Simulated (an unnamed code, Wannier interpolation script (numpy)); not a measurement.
# Gd: cost and accuracy of the Hall conductivities

Aim: repeat the whole chain for Gd with tighter settings, and see what each step buys.

Calculated with the unnamed code; PBE with U = 6 eV on Gd, plane waves, spinors with spin–orbit coupling; Wannier interpolation.

Report form: the programs' logs are mostly left out.

### 1. The starting structure

Symmetry: P6_3/mmc, No. 194, hexagonal system. The conventional cell has a = 3.636 Å, b = 3.636 Å, c = 5.783 Å, α = 90.00°, β = 90.00°, γ = 120.00°. Nearest to Gd lie 12 Gd at 3.57 to 3.64 Å.

The cell is taken from the Crystallography Open Database. 

### 2. SCF on spinors, the unnamed code

Anomalous and spin Hall currents need spin–orbit coupling here, so the states are spinors from the start. The run fixes the density and the energy scale for the windows of the Wannier step. With the coupling on, the direction of the moments lowers the symmetry and decides which components may be finite. A path through the zone is solved too, as a test for the model.

Starting order: parallel moments, majority spin along (0.00, 0.00, 1.00).

input.yaml

```yaml
crystal:
  lattice:
    - [3.636, 0.0, 0.0]
    - [-1.818, 3.1488683682, 0.0]
    - [0.0, 0.0, 5.7826]
  atoms:
    - { symbol: Gd, position: [0.3333333333, 0.6666666667, 0.25], spin: 7.0, spin_axis: [0.0, 0.0, 1.0] }
    - { symbol: Gd, position: [0.6666666667, 0.3333333333, 0.75], spin: 7.0, spin_axis: [0.0, 0.0, 1.0] }
kpoints:
  mp_grid: { grid: [5, 5, 3] }
  band_path:
    path:
      - [0.0, 0.0, 0.0]
      - [0.5, 0.0, 0.0]
      - [0.3333333333, 0.3333333333, 0.0]
      - [0.0, 0.0, 0.0]
      - [0.0, 0.0, 0.5]
      - [0.5, 0.0, 0.5]
    npoints: 15
scf:
  occupations: { method: fermi_dirac, width: 0.05 }
  n_extra_bands: 46
  max_iter: 120
hamiltonian:
  xc: pbe
  hubbard: { sites: [{ species: Gd, l: f, u_eff: 6.0 }] }
magnetization:
  noncollinear: true
  spin_orbit: true
output:
  write_bands: true
  eigenvalues: true
checkpoint:
  write: ck
```

Launch:

```
dft run input.yaml --threads 4 --pin off --max-ram 8192MiB --backend cpu --events-out ev --progress --plain --runs-dir out
```

Wall time 50 s (4 threads of Arm Neoverse N1, shared host); peak memory 1.1 GiB; 3.3 min of CPU time.

Numbers from this step:

```
Fermi energy  : 12.41 eV
magnetization : 15.54 μB
```

The run ends ferromagnetic, in the typed pattern.

### 3. Wannier functions

Hall sums need up to millions of k-points, far too many to solve directly. Wannier functions carry the Hamiltonian from a coarse mesh to any point. States in the frozen window are kept exactly on the mesh, and the wide outer window gives the s and p orbitals states to project on.

Trial orbitals: Gd 6s, Gd 6p, Gd 5d and Gd 4f (64 spinor functions). The windows are counted from the Fermi energy of the run before: outer to 24.1 eV above it, frozen to 2.0 eV.

input.yaml

```yaml
crystal:
  lattice:
    - [3.636, 0.0, 0.0]
    - [-1.818, 3.1488683682, 0.0]
    - [0.0, 0.0, 5.7826]
  atoms:
    - { symbol: Gd, position: [0.3333333333, 0.6666666667, 0.25], spin: 7.0, spin_axis: [0.0, 0.0, 1.0] }
    - { symbol: Gd, position: [0.6666666667, 0.3333333333, 0.75], spin: 7.0, spin_axis: [0.0, 0.0, 1.0] }
  symmetry: { detect: false, analysis: as_solved }
kpoints:
  mp_grid: { grid: [5, 5, 3] }
scf:
  occupations: { method: fermi_dirac, width: 0.05 }
  n_extra_bands: 46
  max_iter: 120
hamiltonian:
  xc: pbe
  hubbard: { sites: [{ species: Gd, l: f, u_eff: 6.0 }] }
magnetization:
  noncollinear: true
  spin_orbit: true
checkpoint:
  read: ck
output:
  wannier:
    kmesh: [4, 4, 3]
    projections:
      - { species: Gd, l: s, shell: 6 }
      - { species: Gd, l: p, shell: 6 }
      - { species: Gd, l: d, shell: 5 }
      - { species: Gd, l: f, shell: 4 }
    seedname: w
    disentanglement:
      window: [3.66, 36.54]
      frozen_window: [3.66, 14.41]
      conv_tol: 1.0e-07
      mix: 1.0
    minimise: true
    conv_tol: 1.0e-05
    max_iter: 1500
    write_tb: true
    ahc: { kmesh: [12, 12, 9], sigma_tolerance_s_per_cm: 50.0 }
```

Run time: 4.5 min. Hardware: 4 threads; peak memory 1.4 GiB; 18 min of CPU time.

This step gave:

```yaml
gauge_invariant_spread: 58.98 Å²
total_spread: 76.14 Å²
line_searches_of_the_spread: 85
subspace_iterations: 705
mean_miss_of_frozen_states_between_mesh_points: 0.002815 eV
```

The run warns that some states missed the solver's threshold; the test on the path below shows whether that reached the model.

### 4. Berry-phase sums

Now the model is summed over the zone. Several meshes show the convergence; the finer ones use the symmetry of the state to skip equivalent points.

A script picks the subspace from the projections, lowers the spread by a short descent, and takes spin and orbital operators from the orthonormalised projections. Pairs of states closer than 0.02 eV are damped in the spin and orbital sums (the key broadening serves the optics alone). Meshes are rounded to multiples of the Wannier mesh, and the results are averaged over the point group, which imposes its zeros and equalities. The tops of the windows are set anew from the energies on the Wannier mesh. Vectors are given as (σ_yz, σ_zx, σ_xy). The axis is that of the majority spin, which the programs print as a positive magnetization (up less down electrons); the magnetic moment of electrons points against their spin, so papers that count along it give the other sign.

berry.in

```
seed = w
model = projections
fermi_energy = 12.41171
temperature = 300
threads = 4
electrons = 20
moments = 0.000 -0.000 6.912  -0.000 0.000 6.912
meshes = 24 24 18  48 48 36  72 72 54
reduce_mesh = true
outer_window = 3.66 36.51
frozen_window = 3.66 14.41
subspace_iterations = 15
spread_steps = 150
start = atomic
broadening = 0.05
plane = -0.5 -0.5 -0.0  1 0 0  0 1 0
plane_points = 61
node_window = 0.2
node_mesh = 10
tight_binding_limit = true
bands_file = bands.tsv
path = 0 0 0  0.5 0 0  0.33333333 0.33333333 0  0 0 0  0 0 0.5  0.5 0 0.5
check_window = 1.5
```

Launch:

```
python berry.py berry.in
```

It took 6.6 min on 4 threads; peak memory 0.74 GiB; 19 min of CPU time.

Counting electrons on the dense mesh moves the Fermi energy by -97 meV from the typed one; the mesh and smearing of the self-consistent run and the miss of the model all enter. All sums of the script use the moved value.

The model follows the run's bands within 1.5 eV of the Fermi energy to 26 meV r.m.s. and 113 meV at worst, inside the 50 and 400 meV that were set as limits.

On the meshes from coarse to fine the Hall conductivity along the spin axis at 300 K reads 527, 240 and 394 S/cm. The last step changes it by about 39 %, so the sum is not converged.

On the meshes from coarse to fine the spin Hall component z:xy at 300 K reads -48, -141 and -120 (hbar/e) S/cm. The last step changes it by about 17 %, so the sum is not converged.

T = 300 K, mesh [72, 72, 54]. Anomalous Hall conductivity, xy against shift of the Fermi energy, zero at the neutral filling:

```tsv
shift of the Fermi energy (eV)	anomalous Hall conductivity, xy (S/cm)
-1.50	-284
-1.40	-344
-1.30	-374
-1.20	-270
-1.10	-82
-1.00	110
-0.90	76.5
-0.80	28.3
-0.65	229
-0.55	559
-0.45	323
-0.35	327
-0.25	418
-0.15	364
-0.05	443
0.00	394
0.05	558
0.15	1080
0.25	1108
0.35	725
0.45	508
0.55	658
0.65	505
0.80	412
0.90	497
1.00	947
1.10	1058
1.20	456
1.30	214
1.40	356
1.50	708
```

T = 300 K, mesh [72, 72, 54]. Spin Hall conductivity, z:xy against shift of the Fermi energy, zero at the neutral filling:

```tsv
shift of the Fermi energy (eV)	spin Hall conductivity, z:xy ((hbar/e) S/cm)
-1.50	201
-1.35	294
-1.20	303
-1.05	203
-0.95	209
-0.80	420
-0.65	608
-0.50	649
-0.35	233
-0.20	164
-0.05	-38.8
0.00	-120
0.05	-82.1
0.20	257
0.35	256
0.50	220
0.65	121
0.80	57.5
0.95	-344
1.05	-480
1.20	-363
1.35	-400
1.50	-227
```

### 5. Self-consistent run, the unnamed code

The chain is run anew with the self-consistent mesh and the top of the frozen window raised together, so their effects aren't told apart.

Starting order: parallel moments, majority spin along (0.00, 0.00, 1.00).

input.yaml, the sections that differ from step 3:

```yaml
crystal:
  lattice:
    - [3.636, 0.0, 0.0]
    - [-1.818, 3.1488683682, 0.0]
    - [0.0, 0.0, 5.7826]
  atoms:
    - { symbol: Gd, position: [0.3333333333, 0.6666666667, 0.25], spin: 7.0, spin_axis: [0.0, 0.0, 1.0] }
    - { symbol: Gd, position: [0.6666666667, 0.3333333333, 0.75], spin: 7.0, spin_axis: [0.0, 0.0, 1.0] }
kpoints:
  mp_grid: { grid: [7, 7, 4] }
  band_path:
    path:
      - [0.0, 0.0, 0.0]
      - [0.5, 0.0, 0.0]
      - [0.3333333333, 0.3333333333, 0.0]
      - [0.0, 0.0, 0.0]
      - [0.0, 0.0, 0.5]
      - [0.5, 0.0, 0.5]
    npoints: 15
output:
  write_bands: true
  eigenvalues: true
checkpoint:
  write: ck
# scf, hamiltonian, magnetization: as in step 3
```

Launch:

```
dft run input.yaml --threads 4 --pin off --max-ram 8192MiB --backend cpu --events-out ev --progress --plain --runs-dir out
```

Wall time 79 s (4 threads); peak memory 1.1 GiB; 5.1 min of CPU time.

Numbers from this step:

```
Fermi energy  : 12.32 eV
magnetization : 15.57 μB
```

The run ends ferromagnetic, in the typed pattern.

Against the run before, the free energy moves by 4.1 meV an atom.

### 6. Wannier functions

The Wannier step is made anew for this run.

Trial orbitals: Gd 6s, Gd 6p, Gd 5d and Gd 4f (64 spinor functions). The windows are counted from the Fermi energy of the run before: outer to 24.1 eV above it, frozen to 3.0 eV.

input.yaml

```yaml
crystal:
  lattice:
    - [3.636, 0.0, 0.0]
    - [-1.818, 3.1488683682, 0.0]
    - [0.0, 0.0, 5.7826]
  atoms:
    - { symbol: Gd, position: [0.3333333333, 0.6666666667, 0.25], spin: 7.0, spin_axis: [0.0, 0.0, 1.0] }
    - { symbol: Gd, position: [0.6666666667, 0.3333333333, 0.75], spin: 7.0, spin_axis: [0.0, 0.0, 1.0] }
  symmetry: { detect: false, analysis: as_solved }
kpoints:
  mp_grid: { grid: [7, 7, 4] }
scf:
  occupations: { method: fermi_dirac, width: 0.05 }
  n_extra_bands: 46
  max_iter: 120
hamiltonian:
  xc: pbe
  hubbard: { sites: [{ species: Gd, l: f, u_eff: 6.0 }] }
magnetization:
  noncollinear: true
  spin_orbit: true
checkpoint:
  read: ck
output:
  wannier:
    kmesh: [4, 4, 3]
    projections:
      - { species: Gd, l: s, shell: 6 }
      - { species: Gd, l: p, shell: 6 }
      - { species: Gd, l: d, shell: 5 }
      - { species: Gd, l: f, shell: 4 }
    seedname: w
    disentanglement:
      window: [3.68, 36.45]
      frozen_window: [3.68, 15.32]
      conv_tol: 1.0e-07
      mix: 0.5
    minimise: true
    conv_tol: 1.0e-05
    max_iter: 1500
    write_tb: true
    ahc: { kmesh: [12, 12, 9], sigma_tolerance_s_per_cm: 25.0 }
```

Wall time 7.1 min (4 threads); peak memory 2.6 GiB; 28 min of CPU time.

Numbers from this step:

```yaml
gauge_invariant_spread: 59.15 Å²
total_spread: 77.24 Å²
line_searches_of_the_spread: 77
subspace_iterations: 447
mean_miss_of_frozen_states_between_mesh_points: 0.002190 eV
```

The run warns that some states missed the solver's threshold; the test on the path below shows whether that reached the model.

### 7. Sums over the zone

The script again builds its own model from the overlaps and sums it.

berry.in

```
seed = w
model = projections
fermi_energy = 12.31949
temperature = 300
threads = 4
electrons = 20
moments = -0.000 -0.000 6.917  -0.000 -0.000 6.917
meshes = 24 24 18  48 48 36  72 72 54
reduce_mesh = true
outer_window = 3.68 36.35
frozen_window = 3.68 15.32
subspace_iterations = 15
spread_steps = 150
start = atomic
l_leaves_out = 3 4  # p shells of the metals
broadening = 0.2
plane = -0.5 -0.5 -0.0  1 0 0  0 1 0
plane_points = 61
node_window = 0.2
node_mesh = 10
tight_binding_limit = true
bands_file = bands.tsv
path = 0 0 0  0.5 0 0  0.33333333 0.33333333 0  0 0 0  0 0 0.5  0.5 0 0.5
check_window = 1.5
```

Launch:

```
python berry.py berry.in
```

It took 6.8 min on 4 threads; peak memory 0.72 GiB; 20 min of CPU time.

The model follows the run's bands within 1.5 eV of the Fermi energy to 27 meV r.m.s. and 123 meV at worst, inside the 50 and 400 meV that were set as limits.

On the meshes from coarse to fine the Hall conductivity along the spin axis at 300 K reads 723, 78 and 383 S/cm. The last step changes it by about 80 %, so the sum is not converged.

On the meshes from coarse to fine the spin Hall component z:xy at 300 K reads 3, -164 and -110 (hbar/e) S/cm. The last step changes it by about 50 %, so the sum is not converged.

### 8. The state with spin–orbit coupling, the unnamed code

The chain is run anew with the self-consistent mesh, the Wannier mesh and the top of the frozen window raised together, so their effects aren't told apart.

Starting order: parallel moments, majority spin along (0.00, 0.00, 1.00).

input.yaml, the sections that differ from step 6:

```yaml
crystal:
  lattice:
    - [3.636, 0.0, 0.0]
    - [-1.818, 3.1488683682, 0.0]
    - [0.0, 0.0, 5.7826]
  atoms:
    - { symbol: Gd, position: [0.3333333333, 0.6666666667, 0.25], spin: 7.0, spin_axis: [0.0, 0.0, 1.0] }
    - { symbol: Gd, position: [0.6666666667, 0.3333333333, 0.75], spin: 7.0, spin_axis: [0.0, 0.0, 1.0] }
kpoints:
  mp_grid: { grid: [8, 8, 5] }
  band_path:
    path:
      - [0.0, 0.0, 0.0]
      - [0.5, 0.0, 0.0]
      - [0.3333333333, 0.3333333333, 0.0]
      - [0.0, 0.0, 0.0]
      - [0.0, 0.0, 0.5]
      - [0.5, 0.0, 0.5]
    npoints: 15
output:
  write_bands: true
  eigenvalues: true
checkpoint:
  write: ck
# scf, hamiltonian, magnetization: as in step 6
```

Launch:

```
dft run input.yaml --threads 4 --pin off --max-ram 8192MiB --backend cpu --events-out ev --progress --plain --runs-dir out
```

It took 86 s on 4 threads; peak memory 1.1 GiB; 5.6 min of CPU time.

Numbers from this step:

```
Fermi energy  : 12.31 eV
magnetization : 15.47 μB
```

The run ends ferromagnetic, in the typed pattern.

Against the run before, the free energy moves by 5.5 meV an atom.

### 9. Wannier functions

Trial orbitals: Gd 6s, Gd 6p, Gd 5d and Gd 4f (64 spinor functions). The windows are counted from the Fermi energy of the run before: outer to 24.1 eV above it, frozen to 4.0 eV.

input.yaml

```yaml
crystal:
  lattice:
    - [3.636, 0.0, 0.0]
    - [-1.818, 3.1488683682, 0.0]
    - [0.0, 0.0, 5.7826]
  atoms:
    - { symbol: Gd, position: [0.3333333333, 0.6666666667, 0.25], spin: 7.0, spin_axis: [0.0, 0.0, 1.0] }
    - { symbol: Gd, position: [0.6666666667, 0.3333333333, 0.75], spin: 7.0, spin_axis: [0.0, 0.0, 1.0] }
  symmetry: { detect: false, analysis: as_solved }
kpoints:
  mp_grid: { grid: [8, 8, 5] }
scf:
  occupations: { method: fermi_dirac, width: 0.05 }
  n_extra_bands: 46
  max_iter: 120
hamiltonian:
  xc: pbe
  hubbard: { sites: [{ species: Gd, l: f, u_eff: 6.0 }] }
magnetization:
  noncollinear: true
  spin_orbit: true
checkpoint:
  read: ck
output:
  wannier:
    kmesh: [5, 5, 3]
    projections:
      - { species: Gd, l: s, shell: 6 }
      - { species: Gd, l: p, shell: 6 }
      - { species: Gd, l: d, shell: 5 }
      - { species: Gd, l: f, shell: 4 }
    seedname: w
    disentanglement:
      window: [3.68, 36.44]
      frozen_window: [3.68, 16.31]
      conv_tol: 1.0e-07
      mix: 0.5
    minimise: true
    conv_tol: 1.0e-05
    max_iter: 1500
    write_tb: true
    ahc: { kmesh: [15, 15, 9], sigma_tolerance_s_per_cm: 25.0 }
```

The job ended after 9.6 min (4 threads; peak memory 3.9 GiB; 37 min of CPU time).

Numbers from this step:

- gauge-invariant spread: 61.67 Å²
- total spread: 80.42 Å²
- line searches of the spread: 106
- subspace iterations: 813
- mean miss of frozen states between mesh points: 9.42e-4 eV

The run warns that some states missed the solver's threshold; the test on the path below shows whether that reached the model.

### 10. Interpolation on dense meshes

Edit berry.in of step 7 so:

```diff
@@ -2,3 +2,3 @@
 model = projections
-fermi_energy = 12.31949
+fermi_energy = 12.30594
 temperature = 300
@@ -6,7 +6,7 @@
 electrons = 20
-moments = -0.000 -0.000 6.917  -0.000 -0.000 6.917
-meshes = 24 24 18  48 48 36  72 72 54
+moments = -0.000 0.000 6.902  0.000 0.000 6.902
+meshes = 25 25 15  50 50 30  75 75 45
 reduce_mesh = true
-outer_window = 3.68 36.35
-frozen_window = 3.68 15.32
+outer_window = 3.68 35.91
+frozen_window = 3.68 16.31
 subspace_iterations = 15
```

Launch:

```
python berry.py berry.in
```

Run time: 6.7 min. Hardware: 4 threads; peak memory 0.89 GiB; 18 min of CPU time.

The model follows the run's bands within 1.5 eV of the Fermi energy to 23 meV r.m.s. and 175 meV at worst, inside the 50 and 400 meV that were set as limits.

On the meshes from coarse to fine the Hall conductivity along the spin axis at 300 K reads 1121, 1134 and 1236 S/cm. The last step changes it by about 8 %.

On the meshes from coarse to fine the spin Hall component z:xy at 300 K reads 203, 218 and 214 (hbar/e) S/cm. The last step changes it by about 2 %, so at the Fermi energy the sum has settled for this model.

### 11. Side by side

```tsv
run	Hall conductivity along the spin axis (S/cm)	spin Hall conductivity ((hbar/e) S/cm)	miss along the path near the Fermi energy, r.m.s. (eV)	core-minutes
420 eV, SCF 5×5×3, Wannier 4×4×3	394	-120	0.0260	48
420 eV, SCF 7×7×4, Wannier 4×4×3	383	-110	0.0269	61
420 eV, SCF 8×8×5, Wannier 5×5×3	1236	214	0.0228	71
```

The runs together. Table of anomalous Hall conductivity by shift of the Fermi energy, zero at the neutral filling:

```tsv
shift of the Fermi energy (eV)	420 eV, SCF 5×5×3, Wannier 4×4×3 (S/cm)	420 eV, SCF 7×7×4, Wannier 4×4×3 (S/cm)	420 eV, SCF 8×8×5, Wannier 5×5×3 (S/cm)
-1.50	-284	-336	-261
-1.40	-344	-549	-361
-1.30	-374	-461	-501
-1.20	-270	-300	-403
-1.10	-82	-171	-222
-1.00	110	-1.4	-94.6
-0.90	76.5	22.9	68.2
-0.80	28.3	13.7	58.6
-0.65	229	212	275
-0.55	559	713	745
-0.45	323	401	375
-0.35	327	336	418
-0.25	418	416	566
-0.15	364	417	534
-0.05	443	450	845
0.00	394	383	1236
0.05	558	562	1433
0.15	1080	1049	1328
0.25	1108	1103	1330
0.35	725	669	917
0.45	508	484	528
0.55	658	654	548
0.65	505	541	393
0.80	412	555	284
0.90	497	558	540
1.00	947	1052	1072
1.10	1058	1069	1138
1.20	456	497	816
1.30	214	271	337
1.40	356	341	163
1.50	708	716	725
```

### 12. Summary of results

| Item | Value |
| --- | --- |
| Hall conductivity along the spin axis, 420 eV, SCF 5×5×3, Wannier 4×4×3 | 394 S/cm, in doubt |
| Hall conductivity along the spin axis, 420 eV, SCF 7×7×4, Wannier 4×4×3 | 383 S/cm, in doubt |
| Hall conductivity along the spin axis, 420 eV, SCF 8×8×5, Wannier 5×5×3 | 1236 S/cm |

What this shows: From the first to the last of the runs compared the Hall conductivity along the spin axis goes from 394 to 1236 S/cm, at 1.5 times the cost; the last two still differ by 853, so even the tightest is not shown to be converged. In doubt for 420 eV, SCF 5×5×3, Wannier 4×4×3: the Hall value (not converged in the mesh) and the spin Hall value (not converged in the mesh). In doubt for 420 eV, SCF 7×7×4, Wannier 4×4×3: the Hall value (not converged in the mesh) and the spin Hall value (not converged in the mesh). The key l_leaves_out is set in some of the runs alone, so the orbital Hall values in their logs rest on different operators. The spin Hall value goes -120? → -110? → 214 (? marks a value in doubt). The net moment goes 15.54 → 15.57 → 15.47 μB, and the miss along the path 26 → 27 → 23 meV. Only the intrinsic part is computed; wherever there are carriers, scattering adds side-jump and skew parts of either sign. The typed magnetic state was kept; it was not shown to be the lowest, and a real sample may order otherwise.

[Logs and program files are shortened in this print: banners, set-up blocks, solver, clock and traceback lines can be left out without a mark of their own.]

[Logs are printed without paths, hosts, clocks, repeated set-up lines and the standing remarks that a program may print on its own settings, such as how far it seeks lower states.]

[Hosts, paths, dates, database ids (printed as entryN), source tags and the programs' standing remarks are cut or masked in the printed files.]

[Where a cell is said to come from a database of computed structures, the database is the Materials Project.]

[Lattice constants of own cells that a recipe calls measured were typed without a cited source.]
